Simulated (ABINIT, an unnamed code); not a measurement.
# YbAs (Fm-3m): phonons by linear response

Aim: the phonon dispersion of YbAs (Fm-3m), checked by a second program.

Method: DFT PBEsol, scalar-relativistic, plane waves, PseudoDojo norm-conserving, 4f in core pseudopotentials (the lanthanide files made for PBE), in ABINIT 10.8.3.

### 1. Starting point

Symmetry: Fm-3m, No. 225, cubic system. The conventional cell has a = 5.698 Å, b = 5.698 Å, c = 5.698 Å, α = 90.00°, β = 90.00°, γ = 90.00°. Nearest to Yb lie 6 As at 2.85 Å. Nearest to As lie 6 Yb at 2.85 Å. Farther neighbours are not listed.

### 2. A probe with smearing

A first run with smearing and empty bands tells whether the crystal has a gap, which decides between fixed occupations and smearing later on.

The input, probe.abi:

```
# ground state
tolvrs 1.0d-08
prtden 1
prtwf 1

# basis, mesh and filling
ecut 38.0
ixc -116133
ngkpt 6 6 6
nshiftk 1
shiftk 0.0 0.0 0.0
istwfk *1
occopt 7
tsmear 0.005
nband 20
nstep 100
diemac 9.0
prtebands 0
prtgsr 0

# cell and atoms
acell 7.61388502 7.61388502 7.61388502
rprim 
    0.0 0.7071067812 0.7071067812
    0.7071067812 0.0 0.7071067812
    0.7071067812 0.7071067812 0.0
ntypat 2
znucl 70 33
natom 2
typat 1 2
xred 
    0.0 0.0 0.0
    0.5 0.5 0.5
pp_dirpath "./pseudo"
pseudos "Yb.upf, As.upf"
```

Run with:

```
> OMP_NUM_THREADS=1 mpirun -n 4 abinit probe.abi > probe.log
```

Numbers of over 12 decimals in the logs are rounded to 6 here.

probe.abo, the main output file:

```text
[banners, grids, parts of the stress and lines that vanish by symmetry left out]
- input  file    -> probe.abi
- output file    -> probe.abo
- root for input  files -> probei
[...]
Symmetries : space group Fm -3 m (#225); Bravais cF (face-center cubic)
[...]
mpw =        3515          nfft =       91125          nkpt =          16
[...]
== DATASET  1 ==================================================================
[...]
cutoff_energies: {ecut:  38.0, pawecutdg:  -1.0, }
[...]
ETOT  1  -151.86815270601    -1.519E+02 1.517E+00 7.448E+01
 ETOT  2  -152.51701253600    -6.489E-01 1.611E-02 7.257E-01
 ETOT  3  -152.51720192067    -1.894E-04 1.243E-03 9.628E-02
 ETOT  4  -152.51721958705    -1.767E-05 1.850E-03 2.147E-03
 ETOT  5  -152.51721974595    -1.589E-07 3.128E-04 3.584E-04
 ETOT  6  -152.51721977188    -2.593E-08 4.372E-04 1.013E-04
 ETOT  7  -152.51721978171    -9.831E-09 7.546E-05 1.016E-08
 ETOT  8  -152.51721978172    -7.162E-12 1.106E-04 3.502E-10
 At SCF step    8       vres2   =  3.50E-10 < tolvrs=  1.00E-08 =>converged.
[...]
sigma(1 1)=  1.12862863E-04  sigma(3 2)=  0.00000000E+00
  sigma(2 2)=  1.12862863E-04  sigma(3 1)=  0.00000000E+00
  sigma(3 3)=  1.12862863E-04  sigma(2 1)=  0.00000000E+00
[...]
convergence: {deltae: -7.162E-12, res2:  3.502E-10, residm:  1.106E-04, diffor: null, }
etotal    :  -1.52517220E+02
[...]
sigma(1 1)=  1.12862863E-04  sigma(3 2)=  0.00000000E+00
  sigma(2 2)=  1.12862863E-04  sigma(3 1)=  0.00000000E+00
  sigma(3 3)=  1.12862863E-04  sigma(2 1)=  0.00000000E+00
[...]
- sigma(1 1)=  3.32054007E+00  sigma(3 2)=  0.00000000E+00
- sigma(2 2)=  3.32054007E+00  sigma(3 1)=  0.00000000E+00
- sigma(3 3)=  3.32054007E+00  sigma(2 1)=  0.00000000E+00
[...]
fcart     -0.0000000000E+00 -0.0000000000E+00 -0.0000000000E+00
           strten      1.1286286287E-04  1.1286286287E-04  1.1286286287E-04
================================================================================

[key lines of the parts left out:]
pressure_GPa:  -3.3205E+00
```

Elapsed: 14 s, on 4 MPI ranks of AMD EPYC 7R43, shared host.

Numbers from this step:

| Property | Result |
| --- | --- |
| volume per atom | 23.12 Å³ |
| pressure | -3.321 GPa |
| gap on the k-mesh | 0 eV |

No gap opens on this mesh, so smearing is kept; the printed pressure holds the stress of the finite basis too.

### 3. Relaxation

The harmonic expansion needs vanishing forces, and a free crystal bears no stress, so cell and atoms are brought to rest. Stress is more sensitive to the basis than forces are: the last 3 Ha under the cutoff are smoothed with ecutsm, and the cutoff is raised above that of the later runs.

The input, relax.abi:

```
# relaxation
ionmov 2
optcell 2
dilatmx 1.08
ntime 40
tolmxf 1.0d-05
tolvrs 1.0d-14
prtwf 0
prtden 0
chksymtnons 0

# basis, mesh and filling
ecut 47.0
ecutsm 3.0
ixc -116133
ngkpt 8 8 8
nshiftk 1
shiftk 0.0 0.0 0.0
istwfk *1
occopt 7
tsmear 0.01
nband 20
nstep 100
diemac 1000000.0
prtebands 0
prtgsr 0

# cell and atoms
acell 7.61388502 7.61388502 7.61388502
rprim 
    0.0 0.7071067812 0.7071067812
    0.7071067812 0.0 0.7071067812
    0.7071067812 0.7071067812 0.0
ntypat 2
znucl 70 33
natom 2
typat 1 2
xred 
    0.0 0.0 0.0
    0.5 0.5 0.5
pp_dirpath "./pseudo"
pseudos "Yb.upf, As.upf"
```

Run with:

```
> OMP_NUM_THREADS=1 mpirun -n 4 abinit relax.abi > relax.log
```

relax.abo, the main output file:

```text
[banners, grids, parts of the stress and lines that vanish by symmetry left out]
- input  file    -> relax.abi
- output file    -> relax.abo
- root for input  files -> relaxi
[...]
Symmetries : space group Fm -3 m (#225); Bravais cF (face-center cubic)
[...]
mpw =        6077          nfft =      157464          nkpt =          29
[...]
== DATASET  1 ==================================================================
[...]
cutoff_energies: {ecut:  47.0, pawecutdg:  -1.0, }
[...]
ETOT  1  -151.71259811469    -1.517E+02 1.474E+00 7.415E+01
 ETOT  2  -152.51443038260    -8.018E-01 1.470E-02 4.949E+01
 ETOT  3  -152.51790251225    -3.472E-03 5.227E-03 7.706E-01
 ETOT  4  -152.51796522638    -6.271E-05 3.195E-03 7.925E-03
 ETOT  5  -152.51796537964    -1.533E-07 3.130E-03 4.378E-03
[...]
At SCF step   11       vres2   =  1.36E-15 < tolvrs=  1.00E-14 =>converged.
[...]
sigma(1 1)=  8.94628254E-05  sigma(3 2)=  0.00000000E+00
  sigma(2 2)=  8.94628254E-05  sigma(3 1)=  0.00000000E+00
  sigma(3 3)=  8.94628254E-05  sigma(2 1)=  0.00000000E+00
[...]
convergence: {deltae: -9.521E-12, res2:  1.361E-15, residm:  1.465E-04, diffor: null, }
etotal    :  -1.52517966E+02
[...]
ETOT  1  -152.51589842702    -1.525E+02 3.604E+00 3.642E+01
[...]
At SCF step   10       vres2   =  5.46E-16 < tolvrs=  1.00E-14 =>converged.
[...]
sigma(1 1)=  6.78554908E-05  sigma(3 2)=  0.00000000E+00
  sigma(2 2)=  6.78554908E-05  sigma(3 1)=  0.00000000E+00
  sigma(3 3)=  6.78554908E-05  sigma(2 1)=  0.00000000E+00
[...]
convergence: {deltae:  2.075E-12, res2:  5.457E-16, residm:  8.232E+00, diffor: null, }
etotal    :  -1.52518163E+02
[...]
ETOT  1  -152.49795274704    -1.525E+02 8.485E+00 3.321E+02
[...]
At SCF step   10       vres2   =  4.89E-15 < tolvrs=  1.00E-14 =>converged.
[...]
sigma(1 1)= -2.67668685E-06  sigma(3 2)=  0.00000000E+00
  sigma(2 2)= -2.67668685E-06  sigma(3 1)=  0.00000000E+00
  sigma(3 3)= -2.67668685E-06  sigma(2 1)=  0.00000000E+00
[...]
convergence: {deltae:  6.509E-12, res2:  4.886E-15, residm:  1.027E+00, diffor: null, }
etotal    :  -1.52518414E+02
[...]
ETOT  1  -152.51838602557    -1.525E+02 4.950E-03 4.626E-01
[...]
ETOT  8  -152.51841419788     1.091E-11 4.504E-03 2.048E-13
 ETOT  9  -152.51841419788     8.527E-13 7.136E-04 1.044E-15
 At SCF step    9       vres2   =  1.04E-15 < tolvrs=  1.00E-14 =>converged.
[...]
sigma(1 1)=  7.27890057E-08  sigma(3 2)=  0.00000000E+00
  sigma(2 2)=  7.27890057E-08  sigma(3 1)=  0.00000000E+00
  sigma(3 3)=  7.27890057E-08  sigma(2 1)=  0.00000000E+00
[...]
convergence: {deltae:  8.527E-13, res2:  1.044E-15, residm:  7.136E-04, diffor: null, }
etotal    :  -1.52518414E+02
[...]
At Broyd/MD step   4, gradients are converged :
[...]
sigma(1 1)=  7.27890057E-08  sigma(3 2)=  0.00000000E+00
  sigma(2 2)=  7.27890057E-08  sigma(3 1)=  0.00000000E+00
  sigma(3 3)=  7.27890057E-08  sigma(2 1)=  0.00000000E+00
[...]
- sigma(1 1)=  2.14152648E-03  sigma(3 2)=  0.00000000E+00
- sigma(2 2)=  2.14152648E-03  sigma(3 1)=  0.00000000E+00
- sigma(3 3)=  2.14152648E-03  sigma(2 1)=  0.00000000E+00
[...]
fcart     -0.0000000000E+00 -0.0000000000E+00 -0.0000000000E+00
           strten      7.2789005739E-08  7.2789005743E-08  7.2789005743E-08
================================================================================

[key lines of the parts left out:]
pressure_GPa:  -2.1415E-03
Total energy (etotal) [Ha]= -1.52518414197876E+02
```

It took 3.1 min on 4 MPI ranks.

The steps of the relaxation:

| step | energy less that of the first step (eV) | largest force (eV/Å) | volume (Å³) |
| --- | --- | --- | --- |
| 1 | 0.0000 | 0.0000 | 46.25 |
| 2 | -0.0054 | 0.0000 | 45.88 |
| 3 | -0.0122 | 0.0000 | 44.76 |
| 4 | -0.0122 | 0.0000 | 44.80 |

| conventional cell, symmetrised | before | after | change |
| --- | --- | --- | --- |
| a (Å) | 5.698 | 5.638 | -1.1 % |
| b (Å) | 5.698 | 5.638 | -1.1 % |
| c (Å) | 5.698 | 5.638 | -1.1 % |
| volume (Å³/atom) | 23.12 | 22.40 | -3.1 % |

Final coordinates:

```cif
data_structure
_symmetry_space_group_name_H-M 'P 1'
_symmetry_Int_Tables_number 1
_cell_length_a 3.9866
_cell_length_b 3.9866
_cell_length_c 3.9866
_cell_angle_alpha 60.000
_cell_angle_beta 60.000
_cell_angle_gamma 60.000
_cell_volume 44.80
loop_
_atom_site_label
_atom_site_type_symbol
_atom_site_fract_x
_atom_site_fract_y
_atom_site_fract_z
_atom_site_occupancy
Yb1 Yb 0.00000 0.00000 0.00000 1
As2 As 0.50000 0.50000 0.50000 1
```

This step gave:

```
volume per atom : 22.40 Å³
pressure        : -0.002142 GPa
```

The volume changes by -3.1 % in this run and stands -3.1 % from the first cell.

### 4. Ground state

The response is built on these wavefunctions, so the potential is converged far more tightly than an energy would need. Smearing stays on, as the first look found no gap above 0.3 eV.

The input, gs.abi:

```
# ground state
tolvrs 1.0d-16
prtden 1
prtwf 1

# basis, mesh and filling
ecut 38.0
ixc -116133
ngkpt 8 8 8
nshiftk 1
shiftk 0.0 0.0 0.0
istwfk *1
occopt 7
tsmear 0.01
nband 20
nstep 100
diemac 1000000.0
prtebands 0
prtgsr 0

# cell and atoms
acell 7.533659294 7.533659294 7.533659294
rprim 
    0.0 0.7071067812 0.7071067812
    0.7071067812 0.0 0.7071067812
    0.7071067812 0.7071067812 0.0
ntypat 2
znucl 70 33
natom 2
typat 1 2
xred 
    0.0 0.0 0.0
    0.5 0.5 0.5
pp_dirpath "./pseudo"
pseudos "Yb.upf, As.upf"
```

Run with:

```
> OMP_NUM_THREADS=1 mpirun -n 4 abinit gs.abi > gs.log
```

gs.abo, the main output file:

```text
[banners, grids, parts of the stress and lines that vanish by symmetry left out]
- input  file    -> gs.abi
- output file    -> gs.abo
- root for input  files -> gsi
[...]
Symmetries : space group Fm -3 m (#225); Bravais cF (face-center cubic)
[...]
mpw =        3404          nfft =       91125          nkpt =          29
[...]
== DATASET  1 ==================================================================
[...]
cutoff_energies: {ecut:  38.0, pawecutdg:  -1.0, }
[...]
ETOT  1  -151.92028886694    -1.519E+02 1.465E+00 6.587E+01
 ETOT  2  -152.51787372324    -5.976E-01 1.500E-02 1.808E+00
 ETOT  3  -152.51801049928    -1.368E-04 4.065E-03 4.571E-01
 ETOT  4  -152.51805967847    -4.918E-05 4.402E-03 1.229E-03
 ETOT  5  -152.51805978889    -1.104E-07 2.368E-03 2.031E-05
[...]
ETOT 11  -152.51805979082     7.134E-12 3.797E-04 1.163E-16
 ETOT 12  -152.51805979082    -6.821E-13 4.734E-04 1.478E-18
 At SCF step   12       vres2   =  1.48E-18 < tolvrs=  1.00E-16 =>converged.
[...]
sigma(1 1)=  2.82392268E-05  sigma(3 2)=  0.00000000E+00
  sigma(2 2)=  2.82392268E-05  sigma(3 1)=  0.00000000E+00
  sigma(3 3)=  2.82392268E-05  sigma(2 1)=  0.00000000E+00
[...]
convergence: {deltae: -6.821E-13, res2:  1.478E-18, residm:  4.734E-04, diffor: null, }
etotal    :  -1.52518060E+02
[...]
sigma(1 1)=  2.82392268E-05  sigma(3 2)=  0.00000000E+00
  sigma(2 2)=  2.82392268E-05  sigma(3 1)=  0.00000000E+00
  sigma(3 3)=  2.82392268E-05  sigma(2 1)=  0.00000000E+00
[...]
- sigma(1 1)=  8.30826737E-01  sigma(3 2)=  0.00000000E+00
- sigma(2 2)=  8.30826737E-01  sigma(3 1)=  0.00000000E+00
- sigma(3 3)=  8.30826737E-01  sigma(2 1)=  0.00000000E+00
[...]
fcart     -0.0000000000E+00 -0.0000000000E+00 -0.0000000000E+00
           strten      2.8239226828E-05  2.8239226828E-05  2.8239226828E-05
================================================================================

[key lines of the parts left out:]
pressure_GPa:  -8.3083E-01
```

The job ended after 32 s (4 MPI ranks; 2.1 min of CPU time).

This step gave:

| Property | Result |
| --- | --- |
| pressure | -0.8308 GPa |

The cell stands at -0.83 GPa: the relaxation ran with a smoothed and higher cutoff, and the difference is a stress of the finite basis.

[end of part 1 of 4]

[Host names and launcher messages were left out of these logs when they were recorded.]

[Logs are printed without paths, hosts, clocks, repeated set-up lines and the standing remarks that a program may print on its own settings, such as how far it seeks lower states.]

[Hosts, paths, dates, database ids (printed as entryN), source tags and the programs' standing remarks are cut or masked in the printed files.]
